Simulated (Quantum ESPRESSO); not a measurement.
**EuAl2Ge2: parallel moments in the primitive cell**

Does EuAl2Ge2 keep a moment from a parallel start?

Main program and level: Quantum ESPRESSO 7.5; PBE; plane waves with SSSP 1.3 efficiency PBE potentials, no spin-orbit coupling.

**1. The starting structure**

The structure is trigonal, space group P-3m1 (No. 164). Conventional cell: a = 4.214 Å, b = 4.214 Å, c = 7.320 Å, α = 90.00°, β = 90.00°, γ = 120.00°. Nearest to Eu lie 6 Ge at 3.13 Å. Nearest to Al lie 4 Ge at 2.53 to 2.71 Å. Nearest to Ge lie 4 Al at 2.53 to 2.71 Å and 3 Eu at 3.13 Å. Farther neighbours are not listed.

The cell comes from the Crystallography Open Database.

**2. Run 1, typed as ferro +**

The signs are those of the starting moments on the seeded atoms, the atoms that are given a moment.

File pw.in:

```
&CONTROL
  calculation = 'scf'
  prefix = 'pwscf'
  outdir = './tmp'
  pseudo_dir = './pseudo'
  disk_io = 'nowf'
  tprnfor = .true.
  tstress = .true.
/
&SYSTEM
  ibrav = 0
  nat = 5
  ntyp = 3
  ecutwfc = 50
  ecutrho = 400
  nbnd = 39
  occupations = 'smearing'
  smearing = 'fd'
  degauss = 0.00734986
  nspin = 2
  starting_magnetization(1) = 0.4118
  starting_magnetization(2) = 0
  starting_magnetization(3) = 0
/
&ELECTRONS
  conv_thr = 1d-08
  electron_maxstep = 150
  mixing_beta = 0.3
/
ATOMIC_SPECIES
Eu    151.9640 Eu.paw.z_17.atompaw.wentzcovitch.v1.2.upf
Al     26.9815 Al.pbe-n-kjpaw_psl.1.0.0.UPF
Ge     72.6300 ge_pbe_v1.4.uspp.F.UPF
CELL_PARAMETERS bohr
   7.9633058892    0.0000000000    0.0000000000
  -3.9816529446    6.8964251980    0.0000000000
   0.0000000000    0.0000000000   13.8327952323
ATOMIC_POSITIONS crystal
Eu      0.0000000000    0.0000000000    0.0000000000
Al      0.3333333333    0.6666666667    0.6383000000
Al      0.6666666667    0.3333333333    0.3617000000
Ge      0.3333333333    0.6666666667    0.2684000000
Ge      0.6666666667    0.3333333333    0.7316000000
K_POINTS automatic
8 8 4 0 0 0
```

On the command line:

```bash
$ OMP_NUM_THREADS=1 mpirun -n 4 pw.x -nk 4 -in pw.in > pw.out
```

Output:

```text
Program PWSCF v.7.5 starts

     file Eu.paw.z_17.atompaw.wentzcovitch.v1.2.upf: wavefunction(s)  6S 0P 5D 0D 4F 0F renormalized
     file Al.pbe-n-kjpaw_psl.1.0.0.UPF: wavefunction(s)  3S 3P renormalized
     Message from routine setup:
     using ibrav=0 with symmetry is DISCOURAGED, use correct ibrav instead

     K-points division:     npool     =       4
     Subspace diagonalization in iterative solution of the eigenvalue problem:

     G-vector sticks info
     --------------------
     sticks:   dense  smooth     PW     G-vecs:    dense   smooth      PW
     Sum        1759     859    253               102635    36153    5721

     Using Slab Decomposition

     bravais-lattice index     =            0
     lattice parameter (alat)  =       7.9633  a.u.
     unit-cell volume          =     759.6742 (a.u.)^3
     number of atoms/cell      =            5
     number of atomic types    =            3
     number of electrons       =        51.00
     number of Kohn-Sham states=           39
     kinetic-energy cutoff     =      50.0000  Ry
     charge density cutoff     =     400.0000  Ry
     scf convergence threshold =      1.0E-08
     mixing beta               =       0.3000
     number of iterations used =            8  plain     mixing
     Exchange-correlation=  SLA  PW   PBX  PBC
                           (   1   4   3   4   0   0   0)

     celldm(1)=   7.963306  celldm(2)=   0.000000  celldm(3)=   0.000000
     celldm(4)=   0.000000  celldm(5)=   0.000000  celldm(6)=   0.000000

     crystal axes: (cart. coord. in units of alat)
               a(1) = (   1.000000   0.000000   0.000000 )
               a(2) = (  -0.500000   0.866025   0.000000 )
               a(3) = (   0.000000   0.000000   1.737067 )

     reciprocal axes: (cart. coord. in units 2 pi/alat)
               b(1) = (  1.000000  0.577350 -0.000000 )
               b(2) = (  0.000000  1.154701  0.000000 )
               b(3) = (  0.000000 -0.000000  0.575683 )

     PseudoPot. # 1 for Eu read from file:
     Eu.paw.z_17.atompaw.wentzcovitch.v1.2.upf
     Pseudo is Projector augmented-wave + core cor, Zval = 17.0
     Generated using ATOMPAW code
     Shape of augmentation charge: BESSEL
     Using radial grid of 1109 points,  8 beta functions with:
                l(1) =   0
                l(2) =   0
                l(3) =   1
                l(4) =   1
                l(5) =   2
                l(6) =   2
                l(7) =   3
                l(8) =   3
     Q(r) pseudized with 0 coefficients

     PseudoPot. # 2 for Al read from file:
     Al.pbe-n-kjpaw_psl.1.0.0.UPF
     Pseudo is Projector augmented-wave + core cor, Zval =  3.0
     Generated using "atomic" code by A. Dal Corso  v.5.1
     Shape of augmentation charge: PSQ
     Using radial grid of 1135 points,  6 beta functions with:
                l(1) =   0
                l(2) =   0
                l(3) =   1
                l(4) =   1
                l(5) =   2
                l(6) =   2
     Q(r) pseudized with 0 coefficients

     PseudoPot. # 3 for Ge read from file:
     ge_pbe_v1.4.uspp.F.UPF
     Pseudo is Ultrasoft + core correction, Zval = 14.0
     Generated by new atomic code, or converted to UPF format
     Using radial grid of  873 points,  6 beta functions with:
                l(1) =   0
                l(2) =   0
                l(3) =   1
                l(4) =   1
                l(5) =   2
                l(6) =   2
     Q(r) pseudized with  8 coefficients,  rinner =    1.400   1.400   1.400
                                                       1.400   1.400

     atomic species   valence    mass     pseudopotential
     Eu               17.00   151.96400     Eu( 1.00)
     Al                3.00    26.98150     Al( 1.00)
     Ge               14.00    72.63000     Ge( 1.00)

     Starting magnetic structure
     atomic species   magnetization
     Eu              0.412
     Al              0.000
     Ge              0.000

     12 Sym. Ops., with inversion, found

   Cartesian axes

     site n.     atom                  positions (alat units)
         1        Eu     tau(   1) = (   0.0000000   0.0000000   0.0000000  )
         2        Al     tau(   2) = (  -0.0000000   0.5773503   1.1087698  )
         3        Al     tau(   3) = (   0.5000000   0.2886751   0.6282971  )
         4        Ge     tau(   4) = (  -0.0000000   0.5773503   0.4662288  )
         5        Ge     tau(   5) = (   0.5000000   0.2886751   1.2708382  )

     number of k points=    35  Fermi-Dirac smearing, width (Ry)=  0.0073
                       cart. coord. in units 2pi/alat
        k(    1) = (   0.0000000   0.0000000   0.0000000), wk =   0.0039062
        k(    2) = (   0.0000000   0.0000000   0.1439208), wk =   0.0078125
        k(    3) = (   0.0000000   0.0000000  -0.2878415), wk =   0.0039062
        k(    4) = (   0.0000000   0.1443376   0.0000000), wk =   0.0234375
        k(    5) = (   0.0000000   0.1443376   0.1439208), wk =   0.0234375
        [... 30 further k-points ...]

     Dense  grid:   102635 G-vectors     FFT dimensions: (  54,  54,  90)

     Smooth grid:    36153 G-vectors     FFT dimensions: (  36,  36,  64)

     Generating pointlists ...
     new r_m :   0.3061 (alat units)  2.4377 (a.u.) for type    1
     new r_m :   0.2474 (alat units)  1.9698 (a.u.) for type    2
     new r_m :   0.2474 (alat units)  1.9698 (a.u.) for type    3

     Initial potential from superposition of free atoms

     starting charge      50.9890, renormalised to      51.0000
     Starting wfcs are   58 randomized atomic wfcs
     Checking if some PAW data can be deallocated...

     Self-consistent Calculation

     iteration #  1     ecut=    50.00 Ry     beta= 0.30
     Davidson diagonalization with overlap
     ethr =  1.00E-02,  avg # of iterations =  3.5

     total energy              =   -1148.20626279 Ry
     estimated scf accuracy    <       1.41284831 Ry

     total magnetization       =     6.67 Bohr mag/cell
     absolute magnetization    =     6.85 Bohr mag/cell

     iteration #  2     ecut=    50.00 Ry     beta= 0.30
     Davidson diagonalization with overlap
     ethr =  2.77E-03,  avg # of iterations =  5.0

     total energy              =   -1146.89241794 Ry
     estimated scf accuracy    <      32.99805569 Ry

     total magnetization       =     0.86 Bohr mag/cell
     absolute magnetization    =     0.89 Bohr mag/cell

     iteration #  3     ecut=    50.00 Ry     beta= 0.30
     Davidson diagonalization with overlap
     ethr =  2.77E-03,  avg # of iterations =  3.2

     total energy              =   -1148.97645935 Ry
     estimated scf accuracy    <       0.33611411 Ry

     total magnetization       =     7.10 Bohr mag/cell
     absolute magnetization    =     7.44 Bohr mag/cell

     [... further iterations left out ...]

     iteration # 13     ecut=    50.00 Ry     beta= 0.30
     Davidson diagonalization with overlap
     ethr =  1.77E-08,  avg # of iterations =  1.0

     total energy              =   -1149.00961172 Ry
     estimated scf accuracy    <       0.00000193 Ry

     total magnetization       =     6.85 Bohr mag/cell
     absolute magnetization    =     7.06 Bohr mag/cell

     iteration # 14     ecut=    50.00 Ry     beta= 0.30
     Davidson diagonalization with overlap
     ethr =  3.78E-09,  avg # of iterations =  1.5

     total energy              =   -1149.00961194 Ry
     estimated scf accuracy    <       0.00000005 Ry

     total magnetization       =     6.85 Bohr mag/cell
     absolute magnetization    =     7.05 Bohr mag/cell

     iteration # 15     ecut=    50.00 Ry     beta= 0.30
     Davidson diagonalization with overlap
     ethr =  9.59E-11,  avg # of iterations =  3.8

     total energy              =   -1149.00961196 Ry
     estimated scf accuracy    <       0.00000001 Ry

     total magnetization       =     6.85 Bohr mag/cell
     absolute magnetization    =     7.05 Bohr mag/cell

     iteration # 16     ecut=    50.00 Ry     beta= 0.30
     Davidson diagonalization with overlap
     ethr =  2.01E-11,  avg # of iterations =  2.6

     Magnetic moment per site  (integrated on atomic sphere of radius R)
     atom   1 (R=0.306)  charge= 14.8553  magn=  6.6840
     atom   2 (R=0.247)  charge=  1.1328  magn= -0.0063
     atom   3 (R=0.247)  charge=  1.1328  magn= -0.0063
     atom   4 (R=0.247)  charge= 12.0641  magn= -0.0255
     atom   5 (R=0.247)  charge= 12.0641  magn= -0.0255

     End of self-consistent calculation

     [... lines left out ...]
     the Fermi energy is     9.2083 ev

!    total energy              =   -1149.00961197 Ry
     estimated scf accuracy    <          1.3E-10 Ry
     smearing contrib. (-TS)   =      -0.00681688 Ry
     internal energy E=F+TS    =   -1149.00279509 Ry

     The total energy is F=E-TS. E is the sum of the following terms:
     one-electron contribution =    -395.15054021 Ry
     hartree contribution      =     239.53362403 Ry
     xc contribution           =    -143.06604386 Ry
     ewald contribution        =    -324.05511814 Ry
     one-center paw contrib.   =    -526.26471690 Ry

     total magnetization       =     6.85 Bohr mag/cell
     absolute magnetization    =     7.06 Bohr mag/cell

     convergence has been achieved in  16 iterations

     Forces acting on atoms (cartesian axes, Ry/au):

     atom    1 type  1   force =    -0.00000000    0.00000000    0.00000000
     atom    2 type  2   force =     0.00000000   -0.00000000   -0.01254788
     atom    3 type  2   force =     0.00000000    0.00000000    0.01254788
     atom    4 type  3   force =    -0.00000000   -0.00000000   -0.00331055
     atom    5 type  3   force =     0.00000000    0.00000000    0.00331055

     Total force =     0.018353     Total SCF correction =     0.000005

     Computing stress (Cartesian axis) and pressure

          total   stress  (Ry/bohr**3)                   (kbar)     P=       -2.43
   0.00007792   0.00000000   0.00000000           11.46        0.00        0.00
   0.00000000   0.00007792   0.00000000            0.00       11.46        0.00
   0.00000000   0.00000000  -0.00020534            0.00        0.00      -30.21

=------------------------------------------------------------------------------=
   JOB DONE.
=------------------------------------------------------------------------------=
```

The job ended after 3.1 min (4 MPI ranks of Intel Xeon Platinum 8488C (Sapphire Rapids), shared host; peak memory 1.6 GiB).

Spin moment in the atom's sphere by atom:

```tsv
atom	spin moment in the atom's sphere (μB)
Eu1	6.68
Al2	-0.01
Al3	-0.01
Ge4	-0.03
Ge5	-0.03
```

Numbers from this step:

```
smearing term TS       : 0.09275 eV
pressure               : -0.2427 GPa
magnetization          : 6.849 μB
absolute magnetization : 7.055 μB
final state            : ferromagnetic
```

Spin density in the ac plane at fractional y = 0.333, with atoms of Al and Ge within 0.2 Å of it.

Values in units of 1e-2 e/Å³, 24 rows by 14 columns, each cell a mean:
```
 2.0  2.9  3.4  3.0  2.1  1.4  0.9  0.6  0.5  0.4  0.4  0.6  0.8  1.3
 1.5  2.0  2.3  2.1  1.6  1.0  0.6  0.3  0.1  0.0  0.1  0.3  0.6  0.9
 0.9  1.3  1.4  1.3  1.0  0.6  0.3 -0.1 -0.5 -0.6 -0.5 -0.2  0.2  0.6
 0.6  0.8  0.9  0.8  0.6  0.3 -0.1 -0.6 -1.0 -1.1 -1.0 -0.7 -0.2  0.2
 0.3  0.5  0.6  0.5  0.3  0.1 -0.3 -0.7 -0.7 -0.5 -0.7 -0.8 -0.4  0.0
 0.1  0.3  0.4  0.3  0.2 -0.1 -0.4 -0.5 -0.1 -0.2 -0.1 -0.4 -0.5 -0.2
 0.0  0.2  0.2  0.2  0.0 -0.2 -0.4 -0.3 -0.1 -0.7 -0.2 -0.2 -0.4 -0.3
-0.1  0.1  0.1  0.1 -0.1 -0.2 -0.4 -0.3  0.0  0.1  0.0 -0.2 -0.4 -0.3
-0.1  0.0  0.1  0.0 -0.1 -0.2 -0.3 -0.3 -0.2 -0.2 -0.2 -0.3 -0.3 -0.2
-0.1  0.0  0.1  0.0 -0.1 -0.1 -0.2 -0.2 -0.2 -0.2 -0.2 -0.2 -0.2 -0.2
 0.0  0.0  0.0  0.0  0.0 -0.1 -0.1 -0.1 -0.2 -0.2 -0.2 -0.1 -0.1 -0.1
 0.0  0.0  0.0  0.0  0.0  0.0  0.0  0.0  0.0  0.0  0.0  0.0  0.0  0.0
 0.0  0.0  0.0  0.0  0.0  0.0  0.0  0.0  0.1  0.1  0.1  0.0  0.0  0.0
-0.1  0.0  0.0  0.0 -0.1 -0.1  0.0  0.0  0.0  0.0  0.0  0.0  0.0 -0.1
-0.1 -0.1  0.0 -0.1 -0.1 -0.1 -0.1 -0.1 -0.1 -0.1 -0.1  0.0 -0.1 -0.1
-0.1  0.0  0.0  0.0 -0.1 -0.2 -0.2 -0.2 -0.1 -0.3 -0.2 -0.1 -0.2 -0.2
-0.1  0.0  0.1  0.1 -0.1 -0.2 -0.3 -0.2 -0.1  0.0 -0.1 -0.2 -0.3 -0.2
 0.0  0.1  0.2  0.2  0.0 -0.1 -0.1 -0.1  0.0  0.1  0.0 -0.1 -0.1 -0.1
 0.2  0.3  0.3  0.3  0.2  0.1  0.1  0.1  0.2  0.2  0.2  0.1  0.1  0.1
 0.4  0.5  0.6  0.5  0.4  0.3  0.3  0.4  0.4  0.4  0.4  0.4  0.3  0.3
 0.7  0.9  1.0  0.9  0.7  0.6  0.6  0.5  0.6  0.6  0.6  0.5  0.5  0.6
 1.2  1.5  1.7  1.6  1.2  1.0  0.8  0.7  0.7  0.7  0.7  0.7  0.8  0.9
 1.7  2.4  2.8  2.5  1.8  1.3  1.0  0.8  0.7  0.7  0.7  0.8  0.9  1.2
 2.1  3.1  3.7  3.3  2.3  1.5  1.1  0.8  0.7  0.6  0.7  0.8  1.0  1.4
```
Columns run along a (4.2 Å), rows up along c (7.3 Å). Atoms in or near the plane, at fractional coordinates: Al at (0.67, 0.36), Ge at (0.67, 0.73).

Valence density in the ac plane at fractional y = 0.333, with atoms of Al and Ge within 0.2 Å of it. It is the smooth field of the valence electrons, not physical close to the nuclei.

Values in e/Å³, 24 rows by 14 columns, each cell a mean:
```
 0  0  0  0  0  0  0  0  0  0  0  0  0  0
 0  0  0  0  0  0  0  0  0  0  0  0  0  0
 0  0  0  0  0  0  0  0  0  0  0  0  0  0
 0  0  0  0  0  0  0  0  1  1  1  0  0  0
 0  0  0  0  0  0  0  1  3  5  3  1  0  0
 0  0  0  0  0  0  1  2 12 31 17  2  1  0
 0  0  0  0  0  0  1  2 17 43 23  3  1  0
 0  0  0  0  0  0  0  1  5 11  6  1  0  0
 0  0  0  0  0  0  0  0  1  1  1  1  0  0
 0  0  0  0  0  0  0  0  0  0  0  0  0  0
 0  0  0  0  0  0  0  0  0  0  0  0  0  0
 0  0  0  0  0  0  0  0  0  0  0  0  0  0
 0  0  0  0  0  0  0  0  0  0  0  0  0  0
 0  0  0  0  0  0  0  0  0  0  0  0  0  0
 0  0  0  0  0  0  0  0  0  0  0  0  0  0
 0  0  0  0  0  0  0  0  0  0  0  0  0  0
 0  0  0  0  0  0  0  0  0  0  0  0  0  0
 0  0  0  0  0  0  0  0  0  0  0  0  0  0
 0  0  0  0  0  0  0  0  0  0  0  0  0  0
 0  0  0  0  0  0  0  0  0  0  0  0  0  0
 0  0  0  0  0  0  0  0  0  0  0  0  0  0
 0  0  0  0  0  0  0  0  0  0  0  0  0  0
 0  0  0  0  0  0  0  0  0  0  0  0  0  0
 0  0  0  0  0  0  0  0  0  0  0  0  0  0
```
Columns run along a (4.2 Å), rows up along c (7.3 Å). Atoms in or near the plane, at fractional coordinates: Al at (0.67, 0.36), Ge at (0.67, 0.73).

[end of part 1 of 2]

[Logs and program files are shortened in this print: banners, set-up blocks, solver, clock and traceback lines can be left out without a mark of their own.]

[Logs are printed without paths, hosts, clocks, repeated set-up lines and the standing remarks that a program may print on its own settings, such as how far it seeks lower states.]

[Hosts, paths, dates, database ids (printed as entryN), source tags and the programs' standing remarks are cut or masked in the printed files.]

[Where a cell is said to come from a database of computed structures, the database is the Materials Project.]
